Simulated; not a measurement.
## The complex V_C-V_C in C (Fd-3m) at charge +2

Wanted: the geometry of V_C-V_C at charge +2 in C (Fd-3m), and the states that it brings. We take a cell of 128 host atoms with 2 C taken out.

Main program and level: unnamed code; plane-wave PAW DFT, PBEsol; relaxation and single points of a defect supercell at fixed charge in a uniform background.

## (1) Starting point

The cell holds 126 atoms: 126 C. Its edges and angles: a = 10.052 Å, b = 10.052 Å, c = 10.052 Å, α = 60.0°, β = 60.0°, γ = 60.0°. It derives from C (space group Fd-3m). Nearest the centre at fractional (0.406, 0.531, 0.531): C54 at 1.94 Å, C53 at 1.94 Å, C84 at 1.94 Å, C83 at 1.94 Å, C77 at 1.94 Å, C60 at 1.94 Å, C76 at 2.63 Å, C55 at 2.63 Å. The cell carries charge +2.

The host's dielectric constants go in as inputs: 5.87 for the electrons alone, 5.87 with the ions, from a response run on this crystal (DFPT, PBEsol) at that run's own cell.

The cell's shortest repeat is 10.1 Å.

## (2) Relaxing the atoms, PBEsol

Each atom starts 0.05 Å or so off its site in a random direction: a symmetric start keeps its symmetry, and would miss off-centre moves and Jahn–Teller distortions. Forces are taken at one point at (¼, ¼, ¼). The cell holds 2 electrons fewer than the neutral one, with a uniform background that keeps it neutral on the whole.

The input, qp2.relax/input.yaml:

```yaml
crystal:
  lattice:
    - [0.0, 7.10752372, 7.10752372]
    - [7.10752372, 0.0, 7.10752372]
    - [7.10752372, 7.10752372, 0.0]
  atoms:
    - { symbol: C, position: [0.0, 0.0, 0.0] }
    - { symbol: C, position: [0.0625, 0.0625, 0.0625] }
[... 19 atom lines left out ...]
    - { symbol: C, position: [0.0625, 0.5625, 0.5625] }
    - { symbol: C, position: [0.0, 0.5, 0.75] }
    - { symbol: C, position: [0.0625, 0.5625, 0.8125] }
[... 4 atom lines left out ...]
    - { symbol: C, position: [0.0, 0.75, 0.5] }
    - { symbol: C, position: [0.0625, 0.8125, 0.5625] }
    - { symbol: C, position: [0.0, 0.75, 0.75] }
[... 3 atom lines left out ...]
    - { symbol: C, position: [0.25, 0.0, 0.25] }
[... 1 atom line left out ...]
    - { symbol: C, position: [0.25, 0.0, 0.5] }
[... 3 atom lines left out ...]
    - { symbol: C, position: [0.25, 0.25, 0.0] }
[... 3 atom lines left out ...]
    - { symbol: C, position: [0.25, 0.25, 0.5] }
    - { symbol: C, position: [0.3125, 0.3125, 0.5625] }
    - { symbol: C, position: [0.25, 0.25, 0.75] }
    - { symbol: C, position: [0.3125, 0.3125, 0.8125] }
    - { symbol: C, position: [0.25, 0.5, 0.0] }
[... 2 atom lines left out ...]
    - { symbol: C, position: [0.3125, 0.5625, 0.3125] }
    - { symbol: C, position: [0.25, 0.5, 0.5] }
    - { symbol: C, position: [0.25, 0.5, 0.75] }
    - { symbol: C, position: [0.3125, 0.5625, 0.8125] }
[... 2 atom lines left out ...]
    - { symbol: C, position: [0.25, 0.75, 0.25] }
    - { symbol: C, position: [0.3125, 0.8125, 0.3125] }
    - { symbol: C, position: [0.25, 0.75, 0.5] }
    - { symbol: C, position: [0.3125, 0.8125, 0.5625] }
    - { symbol: C, position: [0.25, 0.75, 0.75] }
[... 8 atom lines left out ...]
    - { symbol: C, position: [0.5625, 0.0625, 0.8125] }
[... 3 atom lines left out ...]
    - { symbol: C, position: [0.5625, 0.3125, 0.3125] }
    - { symbol: C, position: [0.5, 0.25, 0.5] }
    - { symbol: C, position: [0.5625, 0.3125, 0.5625] }
    - { symbol: C, position: [0.5, 0.25, 0.75] }
    - { symbol: C, position: [0.5625, 0.3125, 0.8125] }
[... 2 atom lines left out ...]
    - { symbol: C, position: [0.5, 0.5, 0.25] }
    - { symbol: C, position: [0.5625, 0.5625, 0.3125] }
    - { symbol: C, position: [0.5625, 0.5625, 0.5625] }
    - { symbol: C, position: [0.5, 0.5, 0.75] }
    - { symbol: C, position: [0.5625, 0.5625, 0.8125] }
[... 2 atom lines left out ...]
    - { symbol: C, position: [0.5, 0.75, 0.25] }
    - { symbol: C, position: [0.5625, 0.8125, 0.3125] }
    - { symbol: C, position: [0.5, 0.75, 0.5] }
    - { symbol: C, position: [0.5625, 0.8125, 0.5625] }
[... 12 atom lines left out ...]
    - { symbol: C, position: [0.75, 0.25, 0.25] }
    - { symbol: C, position: [0.8125, 0.3125, 0.3125] }
    - { symbol: C, position: [0.75, 0.25, 0.5] }
    - { symbol: C, position: [0.8125, 0.3125, 0.5625] }
[... 4 atom lines left out ...]
    - { symbol: C, position: [0.75, 0.5, 0.25] }
    - { symbol: C, position: [0.8125, 0.5625, 0.3125] }
    - { symbol: C, position: [0.75, 0.5, 0.5] }
[... 10 atom lines left out ...]
    - { symbol: C, position: [0.8125, 0.8125, 0.8125] }
  host:
    repeats: [4, 4, 4]
    atoms:
      - { symbol: C, position: [0.0, 0.0, 0.0] }
      - { symbol: C, position: [0.25, 0.25, 0.25] }
total_charge: 2
basis:
  ecutwfc: 420
  xc_grid: 2
hamiltonian:
  xc: pbesol
  pseudopotentials: { kind: paw, paw: { folder: soft_1 }, xc_functional: pbe }
kpoints:
  mp_grid: { grid: [1, 1, 1], shift: [0.25, 0.25, 0.25] }
scf:
  occupations: { method: fixed }
  max_iter: 100
output:
  forces: true
  charged_corrections:
    epsilon: 5.87
    static_epsilon: 5.87
    defect_position: [0.40625, 0.53125, 0.53125]
relax:
  f_tol: 0.02
  max_steps: 80
  random_displacement: { amplitude: 0.05, seed: 6583 }
checkpoint:
  write: "../qp2.relax.run"
  compress: false
  write_wavefunctions: true
  write_every: 100000
```

On the command line:

```
> dft run input.yaml --threads 4 --pin off --max-ram 15073MiB --backend cpu --events-out ev --progress --plain --runs-dir out
```

Numbers of over 12 decimals in the logs are rounded to 6 here.

What it wrote:

```text
[... repeated set-up lines and file paths are left out, and long positions are rounded to six places ...]
Engine: dft, aarch64-unknown-linux-gnu
Pseudopotentials: kind: paw
Pseudopotential: C, paw, valence charge 4, recommended cutoff 420 eV (normal), soft_1/C.paw
Functional definition: PBEsol
  exchange = pbesol_x
  correlation = pbesol_c
Crystal: 126 atoms, lattice volume = 718.100 Å³
Basis set: ecut = 420 eV, 14163 PW (Γ), exchange–correlation on 144×144×144 points (8 copies of the dense FFT grid, shifted against one another)
Bands: 377, of which v1, the nominal top of the filled ones, is band 251 counted from 1 (250 counted from 0)
Symmetry: 1 space group operations
k-points: 1
Non-local potential: C, projectors of the file, l = 0: 2, l = 1: 2, l = 2: 1
PAW form: soft (Blöchl's): semilocal exchange-correlation on the pseudo side does not see the compensation charge
PAW frozen core: C, regenerated for the run's functional, and the local potential with it (the file was generated under x = pbe(κ = 0.804, μ = 0.219515), c = pbe(β = 0.066725))
PAW one-centre angular grid: C, 110 points (default); XC on 64 Gauss nodes
Initial density: superposition of atomic densities (chi_scale 0.1, normalization cell)
Initial wavefunctions: pseudopotential atomic-orbital guess
Functional: x = pbesol(κ = 0.804, μ = 0.123457), c = pbesol(β = 0.046)
SCF iter   1: F=—  HF=-31126.433855 eV  |F-HF|=—  |Δ(HF+E_count)|=         —  Δρ=1.40e-1  dr2=1.06e2  ethr=3.10e-3  ⟨swp⟩=5.0  Hψ=1276  notcnv=0  defer=124
preconditioner: auto → Resta (q_TF=auto, 2.570 Å⁻¹)  ε∞=4.3  [insulator: Δε(μ)=1.924 eV  Ē_g=17.026 eV  n_scr=180 (ndim 8)  ℏωp=31.0 eV  f_vac=0.000  ε∞_Penn≈4.3]
SCF iter   2: F=—  HF=-31098.124840 eV  |F-HF|=—  |Δ(HF+E_count)|=    2.83e1  Δρ=7.50e-2  dr2=2.92e1  ethr=3.10e-3  ⟨swp⟩=3.0  Hψ=642  notcnv=0  defer=124
SCF iter   3: F=—  HF=-31087.136940 eV  |F-HF|=—  |Δ(HF+E_count)|=    1.10e1  Δρ=1.16e-2  dr2=1.19e0  ethr=3.10e-3  ⟨swp⟩=2.0  Hψ=510  notcnv=0  defer=122
SCF iter   4: F=—  HF=-31087.028669 eV  |F-HF|=—  |Δ(HF+E_count)|=   1.08e-1  Δρ=4.60e-3  dr2=1.97e-1  ethr=2.36e-4  ⟨swp⟩=3.0  Hψ=457  notcnv=0  defer=124
SCF iter   5: F=—  HF=-31087.052756 eV  |F-HF|=—  |Δ(HF+E_count)|=   2.41e-2  Δρ=1.97e-3  dr2=5.07e-2  ethr=3.92e-5  ⟨swp⟩=4.0  Hψ=573  notcnv=0  defer=124
SCF iter   6: F=—  HF=-31087.050155 eV  |F-HF|=—  |Δ(HF+E_count)|=   2.60e-3  Δρ=9.39e-4  dr2=1.50e-2  ethr=1.01e-5  ⟨swp⟩=3.0  Hψ=455  notcnv=0  defer=124
SCF iter   7: F=—  HF=-31087.048809 eV  |F-HF|=—  |Δ(HF+E_count)|=   1.35e-3  Δρ=3.79e-4  dr2=2.21e-3  ethr=2.99e-6  ⟨swp⟩=2.0  Hψ=270  notcnv=0  defer=124
SCF iter   8: F=—  HF=-31087.047804 eV  |F-HF|=—  |Δ(HF+E_count)|=   1.00e-3  Δρ=8.59e-5  dr2=7.63e-5  ethr=4.40e-7  ⟨swp⟩=2.0  Hψ=305  notcnv=0  defer=124
SCF iter   9: F=—  HF=-31087.047805 eV  |F-HF|=—  |Δ(HF+E_count)|=   4.31e-7  Δρ=2.96e-5  dr2=1.49e-5  ethr=1.52e-8  ⟨swp⟩=2.0  Hψ=391  notcnv=0  defer=124
SCF iter  10: F=-31087.047804 eV  HF=-31087.047804 eV  |F-HF|=6.10e-8  |Δ(HF+E_count)|=   1.02e-6  Δρ=6.48e-6  dr2=1.84e-7  ethr=1.99e-9  ⟨swp⟩=3.0  Hψ=869  notcnv=0
SCF 1 converged in 10 iterations: F = -31087.047804 eV  dr2 = 1.84e-7
  greatest PAW one-centre occupation: 0.654 electrons in one spin orbital (limit 2), on the C atom at site 58 (counted from 0), in its partial waves of l = 0
relax step   1: F+E_penalty+E_count = -31087.04780392 eV  Δ(F+E_penalty+E_count) = +0.000e0 eV  max|allowed force component| = 4.212e0 eV/Å  Δτ_max = 0.0000 Å  (10 SCF iters, dr2 threshold 1.00e-5 eV, accepted)
[... the SCF cycles and remarks between the steps are left out from here to the last step ...]
relax step   2: F+E_penalty+E_count = -31093.79809972 eV  Δ(F+E_penalty+E_count) = -6.750e0 eV  max|allowed force component| = 2.091e0 eV/Å  Δτ_max = 0.1149 Å  (6 SCF iters, dr2 threshold 1.00e-4 eV, accepted)
relax step   3: F+E_penalty+E_count = -31095.52879296 eV  Δ(F+E_penalty+E_count) = -1.731e0 eV  max|allowed force component| = 1.967e-1 eV/Å  Δτ_max = 0.0631 Å  (5 SCF iters, dr2 threshold 1.00e-4 eV, accepted)
relax step   4: F+E_penalty+E_count = -31095.53810154 eV  Δ(F+E_penalty+E_count) = -9.309e-3 eV  max|allowed force component| = 2.738e-1 eV/Å  Δτ_max = 0.0168 Å  (6 SCF iters, dr2 threshold 2.42e-6 eV, accepted)
relax step   5: F+E_penalty+E_count = -31095.54684873 eV  Δ(F+E_penalty+E_count) = -8.747e-3 eV  max|allowed force component| = 1.041e-1 eV/Å  Δτ_max = 0.0116 Å  (5 SCF iters, dr2 threshold 4.69e-6 eV, accepted)
relax step   6: F+E_penalty+E_count = -31095.54795401 eV  Δ(F+E_penalty+E_count) = -1.105e-3 eV  max|allowed force component| = 8.738e-3 eV/Å  Δτ_max = 0.0027 Å  (4 SCF iters, dr2 threshold 1.56e-6 eV, accepted)
iter 1 solved again at ethr=1.75e-10 eV; its pass at ethr=3.10e-3 eV (dr2=8.78e-7 eV) is discarded
SCF iter   1: F=—  HF=-31095.547947 eV  |F-HF|=—  |Δ(HF+E_count)|=         —  Δρ=9.84e-6  dr2=8.78e-7  ethr=1.75e-10  ⟨swp⟩=1.0  Hψ=844  notcnv=0  defer=122
SCF iter   2: F=—  HF=-31095.547954 eV  |F-HF|=—  |Δ(HF+E_count)|=   7.42e-6  Δρ=4.27e-6  dr2=1.22e-7  ethr=1.75e-10  ⟨swp⟩=2.0  Hψ=385  notcnv=0  defer=122
SCF iter   3: F=-31095.547954 eV  HF=-31095.547954 eV  |F-HF|=9.24e-9  |Δ(HF+E_count)|=   8.20e-9  Δρ=2.48e-6  dr2=3.80e-8  ethr=1.99e-11  ⟨swp⟩=3.0  Hψ=850  notcnv=0
SCF 7 converged in 3 iterations: F = -31095.547954 eV  dr2 = 3.80e-8
relax step   7: F+E_penalty+E_count = -31095.54795448 eV  Δ(F+E_penalty+E_count) = -4.721e-7 eV  max|allowed force component| = 8.845e-3 eV/Å  Δτ_max = 0.0000 Å  (3 SCF iters, accepted)
NSCF: frozen V_eff on 1 k-points
the band table was solved once a step of the walk had ended and its energy, with any forces and stress, was formed, with the checks that follow a solve (1878 applications of the Hamiltonian). They found nothing against the state; [...]
SCF converged after 3 iterations
Free energy (F): -31095.547954 eV
Harris-Foulkes:  -31095.547954 eV  (|F-HF|=9.24e-9)
Internal energy: -31095.547954 eV  (E = F + TS)
E sigma→0 (E₀):  -31095.547954 eV
Fermi energy:    12.886778 eV
--- Per-component energies (eV) ---
  E_band       = 2087.574689
  E_kinetic    = 11268.015928
  E_local      = -7523.393899  (includes V_loc(G=0)·N_el)
  E_nonlocal   = 2891.442470
  E_hartree    = 1897.667898
  E_xc         = -5945.838387
  E_vxc        = -7363.990787  (∫ρ·V_xc dr)
  E_paw        = -12102.254818  (= ΣΔE_a)
  E_vpaw       = -979.835825  (= ΣTr[D̂ρ^β])
  E_aug_tail   = 0.002533  (compensation charges beyond the density's cutoff)
  E_ewald      = -21583.848340
  E_core_change = 2.658661  (= ΣΔE_core)
  E_smearing   = -0.000000  (= −TS)
  E_closure    = -0.000000  (closes the sum)
  E_deformation_potential = 42.935032  (in the stress; not in F)
  Σ components = -31095.547954   (vs F -31095.547954, Δ=0.00e0)
--- Forces (eV/Å), atoms counted from 1 ---
  atom   1  C      0.00024443    -0.00247941     0.00024402
  atom   2  C     -0.00147913    -0.00223508    -0.00119143
  [... 50 atoms left out ...]
  atom  53  C     -0.00282505    -0.00253244    -0.00580008
  atom  54  C      0.00222798    -0.00134126    -0.00259347
  [... 5 atoms left out ...]
  atom  60  C      0.00884493    -0.00219713    -0.00140694
  [... 16 atoms left out ...]
  atom  77  C     -0.00116735     0.00428895     0.00047752
  atom  78  C     -0.00233451     0.00518512     0.00054239
  [... 4 atoms left out ...]
  atom  83  C     -0.00094845    -0.00314587     0.00137973
  atom  84  C     -0.00021932     0.00082529     0.00008668
  atom  85  C      0.00114831     0.00497992     0.00372501
  [... 3 atoms left out ...]
  atom  89  C     -0.00249872     0.00220586     0.00676501
  [... 1 atom left out ...]
  atom  91  C      0.00239816     0.00157477     0.00540526
  [... 35 atoms left out ...]
  max |Σ_I F_I| component: 4.41e-5 eV/Å
--- Charged-cell corrections in eV (Makov–Payne, q = +2.000 e, ε = 5.870) ---
  F (periodic)     = -31095.547954  (uncorrected; the corrections below are reported, never added to it)
  E_corr1          = +1.582420  (monopole, q²α_M/2εL)
  F Makov-Payne    = -31093.965535  (F + E_corr1; no measured alignment; for a localised charge, not one spread in a band: unchecked)
  no potential alignment in this run, which stands beside a crystal: run the host's input off dft write-host-input, and read the two finished runs by dft place-levels (neither reads a slab, a wire or a sheet, whose cell leaves a vacuum)
--- Band table (eV) ---
  k-point 0: bands = ["-8.2652", "-7.4149", "-6.8894", "-6.8416", [... 369 left out ...] "24.0509", "24.0515", "24.0680", "24.1302"]
--- Relaxed structure (7 steps of the walk, 7 accepted, 0 SCFs on fresh bases) ---
  F+E_penalty+E_count = -31095.54795448 eV   max|allowed force component| = 8.845e-3 eV/Å
  atoms:
    - { symbol: C, position: [-0.000276, 0.000370, 0.000146] }
    - { symbol: C, position: [0.062322, 0.062906, 0.062678] }
    [... 50 atoms left out ...]
    - { symbol: C, position: [0.242459, 0.496880, 0.496618] }
    - { symbol: C, position: [0.242384, 0.497073, 0.763934] }
    [... 5 atoms left out ...]
    - { symbol: C, position: [0.242411, 0.764126, 0.496825] }
    [... 16 atoms left out ...]
    - { symbol: C, position: [0.569766, 0.299157, 0.565975] }
    - { symbol: C, position: [0.499799, 0.254875, 0.746834] }
    [... 4 atoms left out ...]
    - { symbol: C, position: [0.569775, 0.566205, 0.298930] }
    - { symbol: C, position: [0.569717, 0.566447, 0.566212] }
    - { symbol: C, position: [0.499752, 0.499442, 0.747189] }
    [... 3 atoms left out ...]
    - { symbol: C, position: [0.499803, 0.747068, 0.254634] }
    [... 1 atom left out ...]
    - { symbol: C, position: [0.499760, 0.747417, 0.499206] }
    [... 35 atoms left out ...]
```

The job ended after 76 s (4 threads of Arm Neoverse V2, shared host; peak memory 1.8 GiB; 4.7 min of CPU time).

Step by step:

```
step  energy less that of the first step (eV)  largest force component (eV/Å)
   1                                   0.0000                          4.2122
   2                                  -6.7503                          2.0908
   3                                  -8.4810                          0.1967
   4                                  -8.4903                          0.2738
   5                                  -8.4990                          0.1041
   6                                  -8.5001                          0.0087
   7                                  -8.5001                          0.0088
```

The atoms that moved most (Å, from the sites as typed, ahead of the random displacement, the mean shift of all atoms taken out):

```
atom      dx      dy      dz  length
 C84   0.050   0.078   0.078   0.121
 C53  -0.050  -0.078  -0.077   0.121
 C54   0.074   0.045  -0.077   0.116
 C77  -0.074   0.076  -0.045   0.116
 C83  -0.074  -0.045   0.076   0.115
 C60   0.074  -0.076   0.045   0.115
 C78   0.008  -0.024   0.032   0.040
 C89   0.008   0.032  -0.024   0.040
```

The largest force component ends at 0.0088 eV/Å, within the tolerance of 0.02 eV/Å. The energy fell by 8.50 eV, counted from the randomly displaced start.

The atoms nearest to the centre after the run:

```
atom  distance (Å)
 C77         2.047
 C83         2.049
 C54         2.052
 C53         2.053
 C60         2.053
 C84         2.057
 C78         2.589
 C76         2.590
 C48         2.590
 C82         2.591
 C46         2.591
 C89         2.591
 C52         2.592
 C59         2.592
 C85         2.597
 C55         2.597
```

(Part 1 of 2 ends here.)

[Logs are printed without paths, hosts, clocks, repeated set-up lines and the standing remarks that a program may print on its own settings, such as how far it seeks lower states.]

[Hosts, paths, dates, database ids (printed as entryN), source tags and the programs' standing remarks are cut or masked in the printed files.]

[A defect's name tells the site on which it was built; relaxed atoms can leave that site.]

[For some hosts the program warned that the k-mesh of the response run may be too coarse for force constants and the static dielectric constant; such warnings are not shown here.]
